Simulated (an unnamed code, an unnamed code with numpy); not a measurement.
# Carriers in LiF (Griceite), part 2 of 2

Aim: where do the bands of LiF (Griceite) have their extrema, how heavy are electrons and holes, and what Seebeck coefficient follows?

unnamed code; DFT LDA, scalar-relativistic, plane waves, norm-conserving pseudopotentials.

So far, gap (eV): step 7 (curvature at the band edges) 8.86.

### Step 8. Transport from the interpolated bands

Boltzmann transport with one relaxation time: doping only moves the chemical potential, and τ drops out of the Seebeck and Hall coefficients.

This step: DFT LDA, scalar-relativistic, plane waves, norm-conserving pseudopotentials (unnamed code with numpy post-processing).

This step gave:

```
hole density-of-states mass at 300 K     : 20.1 m_e, all valleys
electron density-of-states mass at 300 K : 0.905 m_e, all valleys; rough where light
gap used                                 : 8.863 eV
```

Rigid bands, constant relaxation time; rows that the mesh does not resolve are left out; x, y and z agree. Transport, by row, the first 40 of 48 rows:

```
T (K)  doping (cm^-3, + holes)  mu - E_VBM (eV)  S x (uV/K)  sigma/tau x (1/(Ω m s))  kappa_e/tau x (W/(m K s))  S² sigma/tau x (W/(m K² s))  R_H, B along z (cm³/C)  Lorenz number (1e-8 V²/K²)  conductivity mass (m_e)  minority/majority carriers  mean S with tau ~ 1/DOS (uV/K)
  300                 -1.00e21            9.239       -28.7                  2.73e19                    1.97e14                      2.25e10                 -0.0062                         2.4                     1.03                   1.40e-155                           -15.5
  300                 -3.00e20            9.035       -60.1                  8.81e18                    6.04e13                      3.19e10                 -0.0208                        2.29                     0.96                   1.30e-151                           -38.1
  300                 -1.00e20             8.94      -115.6                  3.00e18                    1.88e13                      4.01e10                 -0.0624                        2.09                    0.939                   1.50e-149                           -84.1
  300                 -3.00e19            8.883      -199.7                  9.06e17                    5.29e12                      3.61e10                  -0.208                        1.95                    0.934                   4.40e-148                          -159.5
  300                 -1.00e19            8.847      -287.6                  3.03e17                    1.72e12                      2.50e10                  -0.623                        1.89                    0.931                   5.40e-147                          -242.9
  300                 -3.00e18            8.813      -388.8                  9.10e16                    5.10e11                      1.38e10                   -2.08                        1.87                    0.929                   6.70e-146                          -342.1
  300                 -1.00e18            8.784      -482.7                  3.03e16                    1.70e11                       7.07e9                   -6.23                        1.86                    0.929                   6.20e-145                          -435.4
  300                 -1.00e17            8.724      -680.8                  3.03e15                    1.69e10                       1.41e9                   -62.3                        1.86                    0.929                   6.30e-143                          -633.2
  300                  1.00e17           0.2592        1046                  8.59e14                     4.28e9                       9.41e8                    39.7                        1.66                     3.28                   6.30e-143                            1020
  300                  1.00e18           0.1997         848                  8.59e15                    4.28e10                       6.18e9                    3.97                        1.66                     3.28                   6.30e-145                           822.1
  300                  3.00e18           0.1713       753.3                  2.58e16                    1.28e11                      1.46e10                    1.32                        1.66                     3.28                   7.00e-146                           727.4
  300                  1.00e19           0.1401       649.6                  8.59e16                    4.28e11                      3.63e10                   0.397                        1.66                     3.28                   6.30e-147                           623.7
  300                  3.00e19           0.1116         555                  2.58e17                    1.28e12                      7.94e10                   0.132                        1.66                     3.28                   7.00e-148                           529.2
  300                  1.00e20           0.0801       451.5                  8.58e17                    4.29e12                      1.75e11                  0.0396                        1.67                     3.28                   6.20e-149                           425.8
  300                  3.00e20           0.0507       357.4                  2.57e18                    1.29e13                      3.28e11                  0.0131                        1.68                     3.29                   6.60e-150                           332.3
  300                  1.00e21            0.016       255.9                  8.48e18                    4.40e13                      5.55e11                  0.0039                        1.73                     3.32                   5.20e-151                           232.1
  600                 -1.00e21            9.232       -56.4                  2.71e19                    3.75e14                      8.64e10                -0.00619                         2.3                     1.04                    1.50e-77                           -32.1
  600                 -3.00e20            9.022      -112.1                  8.67e18                    1.09e14                      1.09e11                 -0.0208                         2.1                    0.975                    2.90e-75                           -77.3
  600                 -1.00e20            8.914      -187.1                  2.95e18                    3.44e13                      1.03e11                 -0.0624                        1.94                    0.955                    7.10e-74                          -145.9
  600                 -3.00e19            8.833        -283                  8.91e17                    9.99e12                      7.14e10                  -0.208                        1.87                    0.949                    1.10e-72                            -238
  600                 -1.00e19            8.771      -375.2                  2.98e17                    3.29e12                      4.19e10                  -0.623                        1.84                    0.947                    1.10e-71                          -328.9
  600                 -3.00e18            8.706      -478.1                  8.94e16                    9.84e11                      2.04e10                   -2.08                        1.84                    0.946                    1.30e-70                          -431.2
  600                 -1.00e18            8.649      -572.5                  2.98e16                    3.28e11                       9.77e9                   -6.23                        1.83                    0.946                    1.20e-69                          -525.5
  600                 -1.00e17             8.53      -770.9                  2.98e15                    3.27e10                       1.77e9                   -62.3                        1.83                    0.946                    1.20e-67                          -723.7
  600                  1.00e17           0.5625        1127                  8.18e14                     8.33e9                       1.04e9                    36.7                         1.7                     3.44                    1.20e-67                               -
  600                  1.00e18           0.4435       928.7                  8.18e15                    8.33e10                       7.06e9                    3.67                         1.7                     3.44                    1.20e-69                           897.3
  600                  3.00e18           0.3866       834.1                  2.45e16                    2.50e11                      1.71e10                    1.22                         1.7                     3.44                    1.30e-70                           802.6
  600                  1.00e19           0.3244       730.3                  8.18e16                    8.33e11                      4.36e10                   0.367                         1.7                     3.44                    1.20e-71                           698.8
  600                  3.00e19           0.2675       635.7                  2.45e17                    2.50e12                      9.92e10                   0.122                         1.7                     3.44                    1.30e-72                           604.2
  600                  1.00e20           0.2049         532                  8.18e17                    8.34e12                      2.31e11                  0.0366                         1.7                     3.45                    1.20e-73                           500.6
  600                  3.00e20           0.1473       437.6                  2.45e18                    2.51e13                      4.70e11                  0.0122                         1.7                     3.45                    1.30e-74                           406.2
  600                  1.00e21           0.0821       334.9                  8.15e18                    8.42e13                      9.14e11                 0.00364                        1.72                     3.46                    1.10e-75                           303.5
  900                 -1.00e21            9.222       -82.4                  2.68e19                    5.32e14                      1.82e11                -0.00619                         2.2                     1.05                    2.10e-51                           -49.2
  900                 -3.00e20                9      -152.6                  8.52e18                    1.54e14                      1.98e11                 -0.0208                           2                    0.993                    1.20e-49                            -111
  900                 -1.00e20            8.872      -235.1                  2.89e18                    4.94e13                      1.60e11                 -0.0623                         1.9                    0.975                    1.90e-48                          -189.3
  900                 -3.00e19            8.763      -334.3                  8.73e17                    1.45e13                      9.76e10                  -0.208                        1.85                    0.968                    2.50e-47                          -286.5
  900                 -1.00e19            8.674      -427.6                  2.92e17                    4.82e12                      5.33e10                  -0.623                        1.84                    0.967                    2.40e-46                          -379.1
  900                 -3.00e18            8.579      -530.9                  8.75e16                    1.44e12                      2.47e10                   -2.08                        1.83                    0.966                    2.70e-45                          -482.2
  900                 -1.00e18            8.493      -625.5                  2.92e16                    4.80e11                      1.14e10                   -6.23                        1.83                    0.966                    2.50e-44                          -576.6
  900                 -1.00e17            8.314      -823.8                  2.92e15                    4.80e10                       1.98e9                   -62.3                        1.83                    0.966                    2.50e-42                            -775
```

Mean of the diagonal. Seebeck coefficient against p-type doping:

```
p-type doping (cm^-3)  300 K (μV/K)  600 K (μV/K)  900 K (μV/K)
               1.0e17          1046          1127          1172
               1.0e18           848           929           974
               3.0e18           753           834           879
               1.0e19           650           730           775
               3.0e19           555           636           681
               1.0e20           452           532           577
               3.0e20           357           438           482
               1.0e21           256           335           379
```

Density of states against energy, zero at the valence-band maximum; read off at these points:

```
energy (eV)  density of states (states/eV/cell)
      -1.50                                1.53
      -1.00                                1.93
      -0.50                                3.51
      -0.26                                3.71
       0.00                               0.713
       0.50                                   0
       1.00                                   0
       1.50                                   0
       2.00                                   0
       2.50                                   0
       3.00                                   0
       3.50                                   0
       4.00                                   0
       4.50                                   0
       5.00                                   0
       5.50                                   0
       6.00                                   0
       6.50                                   0
       7.00                                   0
       7.50                                   0
       8.00                                   0
       8.50                                   0
       9.00                              0.0365
       9.50                                 0.1
      10.00                               0.182
```

Settings: bands on 22×22×22 points, 2036 star functions (5 a point), sums on 120×120×120; no shift of the gap.

The thermal density-of-states mass of electrons, 0.91 mₑ, agrees with 0.90 mₑ from the curvature and the valley count.

### Step 9. What came out

| Item | Value |
| --- | --- |
| gap | 8.863 eV, indirect |
| valence-band maximum | Γ–K at 0.15 |
| conduction-band minimum | Γ |
| electron masses (mₑ) | 0.903, 0.903, 0.903 |
| hole masses (mₑ) | 1.19, 3.8, 62.5 |
| hole valleys | 12 |
| Seebeck coefficient at 300 K, n-type 1e19 cm⁻³ (x, y, z) | -288, -288, -288 µV/K |
| Seebeck coefficient at 300 K, p-type 1e19 cm⁻³ (x, y, z) | 650, 650, 650 µV/K |

LiF (Griceite) has an indirect gap of 8.86 eV at this level, from Γ–K at 0.15 to Γ, with conductivity masses of 0.90 mₑ (from the curvature) for electrons and 2.7 mₑ for holes. The conduction valley is nearly isotropic. At 1e20 cm⁻³ and 300 K the power factor over τ is larger for holes, by a factor of 4.4; equal relaxation times are assumed, which favours heavy bands. Between 1e17 and 1e18 cm⁻³ the Seebeck coefficient of holes falls by 198 µV/K, the (k/e) ln 10 = 198 µV/K a decade of a non-degenerate gas. Holes in wide-gap halides tend to trap themselves and hop, and such crystals are hard to dope, so the p-type rows are formal. Semilocal functionals usually give gaps that are too small, and light masses that are too light along with them. The cell is held at the given size, where this functional leaves a pressure of -6.6 GPa; gaps, masses and elastic constants belong to that cell. A valley off the symmetry points is so flat that its masses mean little at room temperature.

Wall times in the study that this comes from, which may hold more runs than are used here (unnamed code, LDA, LiF, 2 atoms, cutoff 1142.9 eV), all on 4 threads of Arm Neoverse N1, shared host:

| run | k-mesh | dense mesh | runs | wall time |
| --- | --- | --- | --- | --- |
| SCF | 8×8×8 | – | 1 | 0.67 s |
| SCF | 10×10×10 | – | 1 | 1.1 s |
| SCF, dense-mesh levels and bands, from a saved state | 10×10×10 | 22×22×22 | 1 | 4.7 s |
| SCF and states at listed k-points, from a saved state | 10×10×10 | – | 3 | 1.2 to 2 s each |

[Launcher and loader lines and one remark on files are left out of these logs.]

[Logs are printed without paths, hosts, clocks, repeated set-up lines and the standing remarks that a program may print on its own settings, such as how far it seeks lower states.]

[Hosts, paths, dates, database ids (printed as entryN), source tags and the programs' standing remarks are cut or masked in the printed files.]
